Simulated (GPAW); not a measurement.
# Quasiparticle gap of K2S (Fm-3m) in GPAW, part 2 of 2

Wanted: ground state, empty states, screening and self-energy for K2S (Fm-3m).

GPAW 26.7.0; PBE and many-body steps on it, plane waves. Known limits of the many-body steps: not at the basis limit.

So far. Step 3 (Bands along the symmetry lines): The gap is 2.399 eV, as in the run before at this level. Step 4 (Empty states on the mesh, 4×4×4 mesh, 130 bands): On this mesh the gap is 2.399 eV.

### 5. Screening and self-energy, 4×4×4 mesh, 120 bands, screening to 65 eV

G0W0 replaces the xc potential by the self-energy, built once from these orbitals. Only a window of levels is corrected, while the sums run over the empty bands that the input names.

This step: G0W0 on PBE, plane waves, PAW.

run.py

```python
import json
import numpy as np
from gpaw.mpi import world
from gpaw.response.g0w0 import G0W0

gw = G0W0('full.gpw',
    filename='gw',
    kpts=[0, 5],
    bands=(10, 14),
    ecut=65,
    nbands=120,
    integrate_gamma='WS',
    ppa=True)
gw.calculate()
res = {mode: {k: v for k, v in r.items() if k != 'sigma_eskwn'}
       for mode, r in gw.all_results.items()}

if world.rank == 0:
    with open('result.json', 'w') as f:
        json.dump(res, f, default=lambda x: x.tolist())
```

Command:

```
$ mpirun -n 4 gpaw python run.py
```

Numbers of over 12 decimals in the logs are rounded to 6 here.

The log of the run:

```text
Using integrator: PointIntegrator
FrequencyGridDescriptor(from 0.000+0.000j to 0.000+27.211j eV, 2 points)
Nonperiodic BCs:  [False False False]
Using integrator: PointIntegrator
FrequencyGridDescriptor(from 0.000+0.000j to 0.000+27.211j eV, 2 points)
Nonperiodic BCs:  [False False False]
  ___  _ _ _
 |   || | | |
 | | || | | |
 |__ ||_____|
 |___|

BZ k-points: Symmetries present (total): 48

  [... matrices ...]
64 k-points: 4 x 4 x 4 Monkhorst-Pack grid + [1/8,1/8,1/8]
8 k-points in the irreducible part of the Brillouin zone
       k-points in crystal coordinates                weights
   0:     0.00000000    0.00000000    0.00000000          1/64
   1:     0.25000000    0.25000000    0.00000000          6/64
   2:     0.25000000    0.25000000    0.25000000          8/64
   3:     0.50000000    0.25000000   -0.25000000          6/64
   4:     0.50000000    0.25000000    0.25000000         12/64
   5:     0.50000000    0.50000000    0.00000000          3/64
   6:     0.50000000    0.50000000    0.25000000         24/64
   7:     0.50000000    0.50000000    0.50000000          4/64

Distributing spins, k-points and bands (1 x 2 x 4) over 4 processes
Number of blocks: 1

Quasi particle states:
k-points (IBZ indices): [0, 5]
Band range: (10, 14)
  [... matrices ...]
Computational parameters:
Plane wave cut-off: 65 eV
Number of bands: 120
Coulomb cutoff: None
Broadening: 0.1 eV

fxc modes: GW
Kernel: RPA
Using Godby-Needs plasmon-pole approximation:
  Fitting energy: i*E0, E0 = 1.000 Hartree
Summing all q:

Calculating screened Coulomb potential
No Coulomb truncation
FrequencyGridDescriptor(from 0.000+0.000j to 0.000+27.211j eV, 2 points)
Removing empty qpoint cache files...

Calculating chi0 body with:
    Ground state adapter containing:
    Number of spins: 1
    Number of kpoints: 64
    Number of irreducible kpoints: 8
    Number of completely occupied states: 12
    Number of partially occupied states: 12
    Occupied states memory: 3.604065 M / cpu

    Linear response parametrization:
    q_c: [0.0, 0.0, 0.0]
    Number of frequency points: 2
    Planewave cutoff: 65.0
    Number of bands: 120
    Number of planewaves: 113
    Broadening (eta): 1e-06
    comm.size: 4
    kncomm.size: 4
    blockcomm.size: 1

    Memory estimate of potentially large arrays:
        chi0_wGG: 0.389679 M / cpu
Integrating chi0 body.

Symmetries of q_c:
    Direct symmetries (Uq -> q): 48
    Indirect symmetries (TUq -> q): 0
In total 48 allowed symmetries.

  [... matrices ...]
8 groups of equivalent kpoints. 87.5% reduction.

Integral kind: response function
Integrating chi0 head and wings.

Symmetries of q_c:
    Direct symmetries (Uq -> q): 48
    Indirect symmetries (TUq -> q): 0
In total 48 allowed symmetries.

  [... matrices ...]
8 groups of equivalent kpoints. 87.5% reduction.

Integral kind: response function wings

Calculating chi0 body with:
    Ground state adapter containing:
    Number of spins: 1
    Number of kpoints: 64
    Number of irreducible kpoints: 8
    Number of completely occupied states: 12
    Number of partially occupied states: 12
    Occupied states memory: 3.604065 M / cpu

    Linear response parametrization:
[... the further q-points ...]

Results:
f:      Occupation numbers
eps:     KS-eigenvalues [eV]
vxc:     KS vxc [eV]
exx:     Exact exchange [eV]
sigma:   Self-energies [eV]
dsigma:  Self-energy derivatives
Z:       Renormalization factors
qp:      QP-energies [eV]

k-point 0 (0): (0.000, 0.000, 0.000)                GW
band       f     eps     vxc     exx   sigma  dsigma       Z      qp
                                                                   GW
  10   1.000   1.224 -13.133 -16.427   1.866  -0.257   0.796   0.087
  11   1.000   1.224 -13.133 -16.427   1.866  -0.257   0.796   0.087
  12   0.000   3.819  -7.104  -3.975  -2.792  -0.171   0.854   4.107
  13   0.000   6.885  -9.325  -4.380  -3.244  -0.185   0.844   8.320

k-point 1 (5): (0.500, 0.500, 0.000)                GW
band       f     eps     vxc     exx   sigma  dsigma       Z      qp
                                                                   GW
  10   1.000   1.421 -13.719 -17.070   1.920  -0.257   0.796   0.282
  11   1.000   1.421 -13.719 -17.070   1.920  -0.257   0.796   0.282
  12   0.000   4.935  -6.284  -2.938  -2.838  -0.169   0.856   5.370
  13   0.000   6.725  -8.967  -4.421  -3.234  -0.183   0.845   7.834
```

Wall time 48 s (4 MPI ranks of Arm Neoverse V1, shared host); peak memory 1.3 GiB; 3.2 min of CPU time.

This step gave:

- G0W0 gap on the points computed: 3.824 eV
- least direct G0W0 gap on the computed points: 4.019 eV
- Z at the valence top: 0.7956
- Z at the conduction bottom: 0.8539
- starting gap on the mesh: 2.399 eV
- k of the valence top: 0.5, 0.5, 0
- k of the conduction bottom: 0, 0, 0

The gap on the mesh goes from 2.40 eV to 3.82 eV, a correction of +1.43 eV.

Limits: finite bands, cutoff and mesh. v1 is the top filled band, c1 the lowest empty one. Levels before and after the correction, in eV, zero at the valence-band top of each column:

```
           conduction bottom  valence top
Kohn-Sham               2.40         0.00
     G0W0               3.82         0.00
```

```
                       level  energy (eV)
Kohn-Sham            Γ v2-v1       -0.197
Kohn-Sham               Γ c1        2.399
Kohn-Sham               Γ c2        5.465
Kohn-Sham  (0.5 0.5 0) v2-v1        0.000
Kohn-Sham     (0.5 0.5 0) c1        3.514
Kohn-Sham     (0.5 0.5 0) c2        5.304
     G0W0            Γ v2-v1       -0.195
     G0W0               Γ c1        3.824
     G0W0               Γ c2        8.038
     G0W0  (0.5 0.5 0) v2-v1        0.000
     G0W0     (0.5 0.5 0) c1        5.087
     G0W0     (0.5 0.5 0) c2        7.552
```

### 6. Where the time went

Times are wall times on 4 MPI ranks of Arm Neoverse V1, shared host, good to a factor of about two.

```
                          step  time  share  memory (GiB)
                  ground state  12 s   10 %          0.67
bands along the symmetry lines  35 s   28 %          0.74
      empty states on the mesh  28 s   23 %          0.78
     screening and self-energy  48 s   39 %           1.3
```

### 7. What came out

```
PBE gap              : 2.40 eV, indirect
G0W0 gap on the mesh : 3.82 eV
GW settings          : 4×4×4 mesh, 120 bands, screening to 65 eV, Godby-Needs plasmon pole
known limits         : not at the basis limit
```

In words: G0W0 moves the gap on the mesh from 2.40 eV to 3.82 eV (+1.43 eV), with Z of 0.80 and 0.85 at the edges. Only 2 of the mesh's irreducible points were corrected, so a valley elsewhere could overtake. Bands and cutoff are finite, so the gap is not at the basis limit. The miss can reach some tenths of an eV and take either sign; the mesh is an error of its own. These stock PAW sets were not made for GW. In the G0W0 run levels were corrected at 2 k points alone, so a gap called «on the mesh» is the least over those, and an edge elsewhere would be missed.

[Paths, hosts, dates, memory and timing lines, banners, echoed tables and standing remarks are left out of the program output.]

[Logs are printed without paths, hosts, clocks, repeated set-up lines and the standing remarks that a program may print on its own settings, such as how far it seeks lower states.]

[Runs of the session that timed out or met a known fault of the program may be left out.]

[Hosts, paths, dates, database ids (printed as entryN), source tags and the programs' standing remarks are cut or masked in the printed files.]
